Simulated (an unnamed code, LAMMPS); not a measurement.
# Site preference of a vacancy of O in amorphous SnO2 (108 atoms)

At which site of amorphous SnO2 (108 atoms) does a vacancy of O cost least, and what about the site decides it?

Calculated with the unnamed code; Kohn-Sham DFT, revPBE, PAW (set soft_2), plane waves.

## 1. The structure

The cell holds 108 atoms: 36 Sn and 72 O. Its edges and angles: a = 11.151 Å, b = 11.151 Å, c = 11.151 Å, α = 90.0°, β = 90.0°, γ = 90.0°. 108 atoms (36 Sn, 72 O) placed at random at 6.03 g/cm³, melted at 5000 K for 10 ps at fixed volume with the Morse and Coulomb pair potential with partial charges (Pedone, Malavasi, Menziani, Cormack and Segre, J. Phys. Chem. B 110, 11780 (2006)). Quenched from 5000 K to 300 K at 50 K/ps and fixed volume, held 10 ps at zero pressure, then minimised at fixed cell.

What the set-up can't give: The quench rate of 50 K/ps is many orders above laboratory rates, so the cell is likely richer in defects and strain than a real sample. The network of bonds at the start is that of the classical potential that made the cell, and needn't be the one that DFT or experiment would give. Only the Γ point is sampled, in a cell whose shortest periodic width is 11 Å.

## 2. Single point at the start

A single point comes first, to see the forces before anything moves.

The input, input.yaml:

```yaml
crystal:
  lattice:
    - [11.15137, 0.0, 0.0]
    - [0.0, 11.15137, 0.0]
    - [0.0, 0.0, 11.15137]
  atoms:
    - { symbol: Sn, position: [0.86176, 0.62347, 0.72083] }
    - { symbol: Sn, position: [0.99306, 0.22081, 0.56733] }
    - { symbol: Sn, position: [0.67058, 0.23352, 0.46022] }
    - { symbol: Sn, position: [0.79557, 0.99524, 0.26938] }
    - { symbol: Sn, position: [0.12732, 0.55484, 0.91666] }
    - { symbol: Sn, position: [0.23078, 0.31154, 0.78806] }
    - { symbol: Sn, position: [0.90729, 0.44923, 0.45046] }
    - { symbol: Sn, position: [0.90076, 0.03308, 0.8121] }
    - { symbol: Sn, position: [0.21411, 0.91221, 0.30915] }
    - { symbol: Sn, position: [0.90476, 0.26096, 0.15277] }
    - { symbol: Sn, position: [0.1736, 0.69957, 0.67254] }
    - { symbol: Sn, position: [0.96323, 0.88512, 0.52701] }
    - { symbol: Sn, position: [0.4398, 0.65376, 0.75797] }
    - { symbol: Sn, position: [0.67669, 0.53341, 0.97412] }
    - { symbol: Sn, position: [0.30183, 0.76781, 0.04274] }
    - { symbol: Sn, position: [0.20108, 0.39437, 0.14695] }
    - { symbol: Sn, position: [0.3875, 0.11142, 0.43172] }
    - { symbol: Sn, position: [0.87883, 0.34786, 0.81745] }
    - { symbol: Sn, position: [0.19515, 0.02262, 0.63217] }
    - { symbol: Sn, position: [0.6557, 0.96986, 0.58636] }
    - { symbol: Sn, position: [0.90982, 0.56516, 0.1808] }
    - { symbol: Sn, position: [0.17281, 0.09081, 0.03358] }
    - { symbol: Sn, position: [0.5308, 0.25638, 0.71229] }
    - { symbol: Sn, position: [0.64845, 0.18604, 0.96519] }
    - { symbol: Sn, position: [0.56716, 0.50413, 0.46159] }
    - { symbol: Sn, position: [0.15764, 0.66152, 0.35217] }
    - { symbol: Sn, position: [0.4868, 0.972, 0.14488] }
    - { symbol: Sn, position: [0.9953, 0.86084, 0.02795] }
    - { symbol: Sn, position: [0.59882, 0.70849, 0.18562] }
    - { symbol: Sn, position: [0.54727, 0.2952, 0.19769] }
    - { symbol: Sn, position: [0.778, 0.71352, 0.42219] }
    - { symbol: Sn, position: [0.24014, 0.40693, 0.46502] }
    - { symbol: Sn, position: [0.69852, 0.84892, 0.89157] }
    - { symbol: Sn, position: [0.43978, 0.96844, 0.85677] }
    - { symbol: Sn, position: [0.46446, 0.77209, 0.49129] }
    - { symbol: Sn, position: [0.42066, 0.44969, 0.98608] }
    - { symbol: O, position: [0.24139, 0.40555, 0.95944] }
    - { symbol: O, position: [0.03253, 0.64078, 0.77629] }
    - { symbol: O, position: [0.32739, 0.96689, 0.02085] }
    - { symbol: O, position: [0.57735, 0.35157, 0.01504] }
    - { symbol: O, position: [0.02, 0.05217, 0.53472] }
    - { symbol: O, position: [0.39824, 0.47575, 0.43221] }
    - { symbol: O, position: [0.1096, 0.24074, 0.12521] }
    - { symbol: O, position: [0.05726, 0.39802, 0.82577] }
    - { symbol: O, position: [0.64079, 0.14183, 0.61878] }
    - { symbol: O, position: [0.7507, 0.54534, 0.46832] }
    - { symbol: O, position: [0.14468, 0.77153, 0.95863] }
    - { symbol: O, position: [0.1611, 0.60806, 0.52218] }
    - { symbol: O, position: [0.26406, 0.6026, 0.7961] }
    - { symbol: O, position: [0.51573, 0.13988, 0.10331] }
    - { symbol: O, position: [0.65739, 0.80716, 0.51415] }
    - { symbol: O, position: [0.30626, 0.97937, 0.7509] }
    - { symbol: O, position: [0.88065, 0.86074, 0.87968] }
    - { symbol: O, position: [0.31604, 0.77073, 0.39299] }
    - { symbol: O, position: [0.40367, 0.17869, 0.59998] }
    - { symbol: O, position: [0.06239, 0.49771, 0.08134] }
    - { symbol: O, position: [0.58867, 0.36021, 0.57024] }
    - { symbol: O, position: [0.52665, 0.1881, 0.35326] }
    - { symbol: O, position: [0.36383, 0.00673, 0.26913] }
    - { symbol: O, position: [0.23894, 0.17731, 0.90249] }
    - { symbol: O, position: [0.86464, 0.94319, 0.11687] }
    - { symbol: O, position: [0.97221, 0.60302, 0.35268] }
    - { symbol: O, position: [0.34525, 0.75443, 0.63566] }
    - { symbol: O, position: [0.63078, 0.38141, 0.33351] }
    - { symbol: O, position: [0.4857, 0.95637, 0.49868] }
    - { symbol: O, position: [0.51476, 0.13301, 0.84814] }
    - { symbol: O, position: [0.67993, 0.71573, 0.01545] }
    - { symbol: O, position: [0.7195, 0.06187, 0.42161] }
    - { symbol: O, position: [0.55385, 0.66901, 0.36179] }
    - { symbol: O, position: [0.76232, 0.66515, 0.25224] }
    - { symbol: O, position: [0.72017, 0.71288, 0.77352] }
    - { symbol: O, position: [0.79572, 0.47401, 0.08625] }
    - { symbol: O, position: [0.54868, 0.55201, 0.11429] }
    - { symbol: O, position: [0.52594, 0.55482, 0.87552] }
    - { symbol: O, position: [0.27706, 0.24854, 0.3892] }
    - { symbol: O, position: [0.30866, 0.59224, 0.03824] }
    - { symbol: O, position: [0.85384, 0.86999, 0.38489] }
    - { symbol: O, position: [0.83423, 0.95828, 0.65245] }
    [... 24 atom lines left out ...]
    - { symbol: O, position: [0.19836, 0.75458, 0.20083] }
    - { symbol: O, position: [0.81292, 0.5114, 0.85521] }
    - { symbol: O, position: [0.63551, 0.90661, 0.23032] }
    - { symbol: O, position: [0.7506, 0.05522, 0.89621] }
    - { symbol: O, position: [0.03961, 0.02123, 0.92956] }
    - { symbol: O, position: [0.91036, 0.13087, 0.27065] }
kpoints:
  mp_grid: { grid: [1, 1, 1] }
hamiltonian:
  xc: revpbe
scf:
  occupations: { method: fixed }
output:
  forces: true
```

Run with:

```
> dft run input.yaml --threads 4 --pin off --max-ram 8192MiB --backend cpu --events-out ev --progress --plain --runs-dir out
```

Numbers of over 12 decimals in the logs are rounded to 6 here.

What it wrote:

```text
[...]
Pseudopotentials: kind: paw
Pseudopotential: Sn, paw, valence charge 14, recommended cutoff 420 eV (normal), Sn.paw
Pseudopotential: O, paw, valence charge 6, recommended cutoff 420 eV (normal), O.paw
[... 5 lines on functional and potentials left out ...]
Crystal: 108 atoms, lattice volume = 1386.707 Å³
Basis set: ecut = 420 eV, 27201 PW (Γ), exchange–correlation on 150×150×150 points (8 copies of the dense FFT grid, shifted against one another)
Bands: 576, of which v1, the nominal top of the filled ones, is band 468 counted from 1 (467 counted from 0)
Symmetry: 1 space group operations
Space group: P1 (ITA 1), of the structure as read, at distance tolerance 1.1e-4 Å
k-points: 1
[... 7 lines on functional and potentials left out ...]
Initial density: superposition of atomic densities (neutral atoms: chi_scale 0, normalization atom), corrected by the library's trained network
Initial wavefunctions: pseudopotential atomic-orbital guess
[...]
SCF iter   1: F=—  HF=-258002.373859 eV  |F-HF|=—  |Δ(HF+E_count)|=         —  Δρ=5.29e-3  dr2=3.71e-1  ethr=1.77e-3  ⟨swp⟩=4.0  Hψ=1856  notcnv=0  defer=105
preconditioner: auto → Resta (q_TF=auto, 2.555 Å⁻¹)  ε∞=3.6  [insulator: Δε(μ)=0.053 eV  Ē_g=19.047 eV  n_scr=388 (ndim 8)  ℏωp=30.5 eV  f_vac=0.070  ε∞_Penn≈3.6]
[...]
SCF iter  70: F=—  HF=-258002.352501 eV  |F-HF|=—  |Δ(HF+E_count)|=   8.73e-9  Δρ=2.32e-5  dr2=1.04e-5  ethr=1.79e-11  ⟨swp⟩=2.0  Hψ=488  notcnv=0  defer=101
SCF iter  71: F=-258002.352501 eV  HF=-258002.352501 eV  |F-HF|=1.25e-9  |Δ(HF+E_count)|=   9.69e-9  Δρ=3.25e-7  dr2=1.85e-9  ethr=1.07e-11  ⟨swp⟩=2.0  Hψ=1274  notcnv=0
SCF 1 converged in 71 iterations: F = -258002.352501 eV  dr2 = 1.85e-9
[...]
SCF converged after 71 iterations
Free energy (F): -258002.352501 eV
Harris-Foulkes:  -258002.352501 eV  (|F-HF|=1.25e-9)
Internal energy: -258002.352501 eV  (E = F + TS)
E sigma→0 (E₀):  -258002.352501 eV
Fermi energy:    9.224000 eV
--- Per-component energies (eV) ---
[...]
Σ components = -258002.352501   (vs F -258002.352501, Δ=0.00e0)
--- Forces (eV/Å), atoms counted from 1 ---
  atom   1  Sn    -0.40777029     0.10635590    -0.19356456
  atom   2  Sn     0.21931922    -0.55619504     0.36754771
  atom   3  Sn    -1.04724825    -0.44214746    -0.34033207
  atom   4  Sn    -0.53782098     0.65136335    -1.04531766
[...]
atom 108  O      0.93272008     0.25309804     0.77151810
  max |Σ_I F_I| component: 2.33e-5 eV/Å
```

Elapsed: 91 s, on 4 threads of Arm Neoverse V2, shared host; peak memory 2.1 GiB.

The column dr2 measures how far the density is from self-consistency, as an energy; F and HF (Harris–Foulkes) agree once it is small.

The r.m.s. force at the start is 0.44 eV/Å.

## 3. Relaxation

With the cell held, the atoms are moved downhill towards a nearby minimum.

The input, input.yaml:

```yaml
crystal:
  lattice:
    - [11.15137, 0.0, 0.0]
    - [0.0, 11.15137, 0.0]
    - [0.0, 0.0, 11.15137]
  atoms:
    [... the 108 atom lines of step 2 ...]
kpoints:
  mp_grid: { grid: [1, 1, 1] }
hamiltonian:
  xc: revpbe
scf:
  occupations: { method: fixed }
output:
  forces: true
relax:
  f_tol: 0.05
  max_steps: 120
```

What it wrote:

```text
[...]
Crystal: 108 atoms, lattice volume = 1386.707 Å³
Basis set: ecut = 420 eV, 27201 PW (Γ), exchange–correlation on 150×150×150 points (8 copies of the dense FFT grid, shifted against one another)
Bands: 576, of which v1, the nominal top of the filled ones, is band 468 counted from 1 (467 counted from 0)
Symmetry: 1 space group operations
[...]
k-points: 1
[...]
SCF iter   1: F=—  HF=-258002.373859 eV  |F-HF|=—  |Δ(HF+E_count)|=         —  Δρ=5.29e-3  dr2=3.71e-1  ethr=1.77e-3  ⟨swp⟩=4.0  Hψ=1856  notcnv=0  defer=105
[...]
SCF iter  83: F=—  HF=-258002.352502 eV  |F-HF|=—  |Δ(HF+E_count)|=   1.41e-6  Δρ=1.47e-4  dr2=4.13e-4  ethr=1.33e-8  ⟨swp⟩=1.0  Hψ=475  notcnv=0  defer=101
SCF iter  84: F=-258002.352496 eV  HF=-258002.352501 eV  |F-HF|=4.79e-6  |Δ(HF+E_count)|=   3.56e-7  Δρ=1.57e-5  dr2=5.17e-6  ethr=6.68e-9  ⟨swp⟩=1.0  Hψ=1055  notcnv=0
SCF 1 converged in 84 iterations: F = -258002.352496 eV  dr2 = 5.17e-6
[...]
relax step   1: F+E_penalty+E_count = -258002.35249644 eV  Δ(F+E_penalty+E_count) = +0.000e0 eV  max|allowed force component| = 1.418e0 eV/Å  Δτ_max = 0.0000 Å  (84 SCF iters, dr2 threshold 6.25e-5 eV, accepted)
[...]
relax step   2: F+E_penalty+E_count = -258005.04806729 eV  Δ(F+E_penalty+E_count) = -2.696e0 eV  max|allowed force component| = 6.370e-1 eV/Å  Δτ_max = 0.1950 Å  (9 SCF iters, dr2 threshold 1.00e-4 eV, accepted)
[...]
relax step   3: F+E_penalty+E_count = -258005.61767418 eV  Δ(F+E_penalty+E_count) = -5.696e-1 eV  max|allowed force component| = 4.239e-1 eV/Å  Δτ_max = 0.0968 Å  (8 SCF iters, dr2 threshold 2.54e-5 eV, accepted)
relax step   4: F+E_penalty+E_count = -258006.00924961 eV  Δ(F+E_penalty+E_count) = -3.916e-1 eV  max|allowed force component| = 2.809e-1 eV/Å  Δτ_max = 0.2000 Å  (8 SCF iters, dr2 threshold 3.63e-5 eV, accepted)
relax step   5: F+E_penalty+E_count = -258006.32970500 eV  Δ(F+E_penalty+E_count) = -3.205e-1 eV  max|allowed force component| = 1.904e-1 eV/Å  Δτ_max = 0.2000 Å  (8 SCF iters, dr2 threshold 3.47e-5 eV, accepted)
relax step   6: F+E_penalty+E_count = -258006.52668776 eV  Δ(F+E_penalty+E_count) = -1.970e-1 eV  max|allowed force component| = 1.625e-1 eV/Å  Δτ_max = 0.2000 Å  (8 SCF iters, dr2 threshold 1.59e-5 eV, accepted)
relax step   7: F+E_penalty+E_count = -258006.60231173 eV  Δ(F+E_penalty+E_count) = -7.562e-2 eV  max|allowed force component| = 1.021e-1 eV/Å  Δτ_max = 0.2000 Å  (8 SCF iters, dr2 threshold 1.21e-5 eV, accepted)
relax step   8: F+E_penalty+E_count = -258006.64680524 eV  Δ(F+E_penalty+E_count) = -4.449e-2 eV  max|allowed force component| = 9.667e-2 eV/Å  Δτ_max = 0.2000 Å  (8 SCF iters, dr2 threshold 4.12e-6 eV, accepted)
relax step   9: F+E_penalty+E_count = -258006.65539620 eV  Δ(F+E_penalty+E_count) = -8.591e-3 eV  max|allowed force component| = 6.396e-2 eV/Å  Δτ_max = 0.2000 Å  (9 SCF iters, dr2 threshold 3.69e-6 eV, accepted)
relax step  10: F+E_penalty+E_count = -258006.65350160 eV  Δ(F+E_penalty+E_count) = +1.895e-3 eV  max|allowed force component| = 1.328e-1 eV/Å  Δτ_max = 0.0501 Å  (10 SCF iters, rejected (line search))
[...]
relax step  11: F+E_penalty+E_count = -258006.66507800 eV  Δ(F+E_penalty+E_count) = -9.682e-3 eV  max|allowed force component| = 2.466e-2 eV/Å  Δτ_max = 0.0251 Å  (10 SCF iters, accepted)
NSCF: frozen V_eff on 1 k-points
the band table was solved once a step of the walk had ended and its energy, with any forces and stress, was formed, with the checks that follow a solve (2223 applications of the Hamiltonian). They found nothing against the state; the energy, forces and stress were not computed again (output.eigenvalues in the input reference)
SCF converged after 10 iterations
Free energy (F): -258006.665078 eV
[...]
Internal energy: -258006.665078 eV  (E = F + TS)
E sigma→0 (E₀):  -258006.665078 eV
Fermi energy:    8.817317 eV
[...]
Σ components = -258006.665078   (vs F -258006.665078, Δ=0.00e0)
--- Forces (eV/Å), atoms counted from 1 ---
  atom   1  Sn     0.00188676     0.00479529    -0.00085176
  atom   2  Sn     0.00486395    -0.00136459    -0.00890581
  atom   3  Sn    -0.00893671     0.00071425    -0.00156100
  atom   4  Sn    -0.00949544    -0.00055273    -0.00061186
[...]
atom 108  O      0.00562546     0.00683713     0.00340002
  max |Σ_I F_I| component: 2.04e-5 eV/Å
--- Band table (eV) ---
[...]
--- Relaxed structure (11 steps of the walk, 10 accepted, 0 SCFs on fresh bases) ---
  F+E_penalty+E_count = -258006.66507800 eV   max|allowed force component| = 2.466e-2 eV/Å
  atoms:
    - { symbol: Sn, position: [0.861777, 0.642252, 0.730329] }
    - { symbol: Sn, position: [0.989704, 0.200012, 0.554057] }
    - { symbol: Sn, position: [0.669424, 0.232831, 0.454782] }
    - { symbol: Sn, position: [0.799801, 0.997966, 0.259911] }
[...]
- { symbol: O, position: [0.908475, 0.140176, 0.248614] }
```

The job ended after 5 min (4 threads; peak memory 2.4 GiB; 19 min of CPU time).

The relaxation converged after 11 steps, 4.31 eV below its start, with a largest force component of 0.025 eV/Å.

## 4. Single point at the relaxed geometry

The electronic structure is read at the final geometry, in a run of its own.

The input, input.yaml:

```yaml
crystal:
  lattice:
    - [11.15137, 0.0, 0.0]
    - [0.0, 11.15137, 0.0]
    - [0.0, 0.0, 11.15137]
  atoms:
    - { symbol: Sn, position: [0.86178, 0.64225, 0.73033] }
    - { symbol: Sn, position: [0.9897, 0.20001, 0.55406] }
    - { symbol: Sn, position: [0.66942, 0.23283, 0.45478] }
    - { symbol: Sn, position: [0.7998, 0.99797, 0.25991] }
    - { symbol: Sn, position: [0.12241, 0.57207, 0.93557] }
    - { symbol: Sn, position: [0.21698, 0.3126, 0.79362] }
    [... 96 atom lines left out ...]
    - { symbol: O, position: [0.18672, 0.74874, 0.19894] }
    - { symbol: O, position: [0.8267, 0.52275, 0.87387] }
    - { symbol: O, position: [0.6336, 0.90933, 0.23976] }
    - { symbol: O, position: [0.75601, 0.04448, 0.88485] }
    - { symbol: O, position: [0.04075, 0.01906, 0.93627] }
    - { symbol: O, position: [0.90847, 0.14018, 0.24861] }
kpoints:
  mp_grid: { grid: [1, 1, 1] }
hamiltonian:
  xc: revpbe
scf:
  occupations: { method: fixed }
output:
  forces: true
  stress: true
  populations: true
  dos:
    method: { smearing: { sigma: 0.15 } }
    de: 0.1
    projected: { site_lists: { O: [O], Sn: [Sn] } }
  eigenvalues: true
  write_density: true
  write_potential: true
  volumetric_format: npy
  elf: true
```

What it wrote:

```text
[...]
Crystal: 108 atoms, lattice volume = 1386.707 Å³
Basis set: ecut = 420 eV, 27201 PW (Γ), exchange–correlation on 150×150×150 points (8 copies of the dense FFT grid, shifted against one another)
Bands: 576, of which v1, the nominal top of the filled ones, is band 468 counted from 1 (467 counted from 0)
Symmetry: 1 space group operations
[...]
k-points: 1
[...]
SCF iter   1: F=—  HF=-258006.691062 eV  |F-HF|=—  |Δ(HF+E_count)|=         —  Δρ=5.09e-3  dr2=3.52e-1  ethr=1.77e-3  ⟨swp⟩=5.0  Hψ=1883  notcnv=0  defer=104
[...]
SCF iter  11: F=-258006.665074 eV  HF=-258006.665074 eV  |F-HF|=1.14e-7  |Δ(HF+E_count)|=   3.23e-7  Δρ=2.11e-6  dr2=6.05e-8  ethr=1.07e-11  ⟨swp⟩=16.0  Hψ=5205  notcnv=0
SCF 1 converged in 11 iterations: F = -258006.665074 eV  dr2 = 6.05e-8
[...]
SCF converged after 11 iterations
Free energy (F): -258006.665074 eV
[...]
Internal energy: -258006.665074 eV  (E = F + TS)
E sigma→0 (E₀):  -258006.665074 eV
Fermi energy:    8.817261 eV
[...]
--- Forces (eV/Å), atoms counted from 1 ---
  atom   1  Sn     0.00060246     0.00541066    -0.00100980
  atom   2  Sn     0.00576114    -0.00152391    -0.00972632
  atom   3  Sn    -0.00815449     0.00127318    -0.00132801
  atom   4  Sn    -0.01015965    -0.00104526    -0.00024071
  atom   5  Sn    -0.00159367    -0.01199954     0.00795129
  atom   6  Sn     0.01523011     0.00239078    -0.00804453
  atom   7  Sn    -0.00081909     0.00009071    -0.00206278
  atom   8  Sn    -0.00097006    -0.00774208    -0.00141671
  atom   9  Sn     0.00561458     0.00549925    -0.01268789
  atom  10  Sn     0.01477414    -0.00541083     0.01553993
  atom  11  Sn     0.00073442    -0.00660687    -0.00724388
  atom  12  Sn     0.00802125    -0.00677369     0.00833773
  atom  13  Sn    -0.00014712    -0.00735535    -0.00532589
  atom  14  Sn    -0.00035563     0.00823397     0.00321782
[...]
atom 107  O      0.00005863     0.00281852    -0.00331785
  atom 108  O      0.00629613     0.00609113     0.00421887
  max |Σ_I F_I| component: 1.32e-4 eV/Å
--- Stress (GPa, compression-positive) ---
        5.256649       0.223248       1.162219
        0.223247       6.303186      -0.129421
        1.162219      -0.129421       4.131493
  P = ⅓ Tr σ = 5.2304 GPa (52.304 kbar)
--- Band table (eV) ---
[...]
--- Löwdin populations: 108 sites ---
  site symbol       q [e]
     0     Sn     12.2822
     1     Sn     12.2583
     2     Sn     12.2935
[...]
107      O      6.7574
  spilling = 0.005069 (of n_electrons = 936.000000)
```

It took 37 s on 4 threads; peak memory 2.2 GiB; 2.4 min of CPU time.

The run gave:

```
free energy                                      : -258006.6651 eV
free energy per atom                             : -2388.9506 eV/atom
SCF cycles                                       : 11
pressure                                         : 5.23 GPa
r.m.s. force component                           : 0.00611 eV/Å
longest force                                    : 0.0257 eV/Å
Fermi energy                                     : 8.817 eV
gap (highest filled to lowest empty level) : 0.3909 eV
spilling of the projection                       : 0.005069
```

[end of part 1 of 2]

[Logs are printed without paths, hosts, clocks, repeated set-up lines and the standing remarks that a program may print on its own settings, such as how far it seeks lower states.]

[Hosts, paths, dates, database ids (printed as entryN), source tags and the programs' standing remarks are cut or masked in the printed files.]
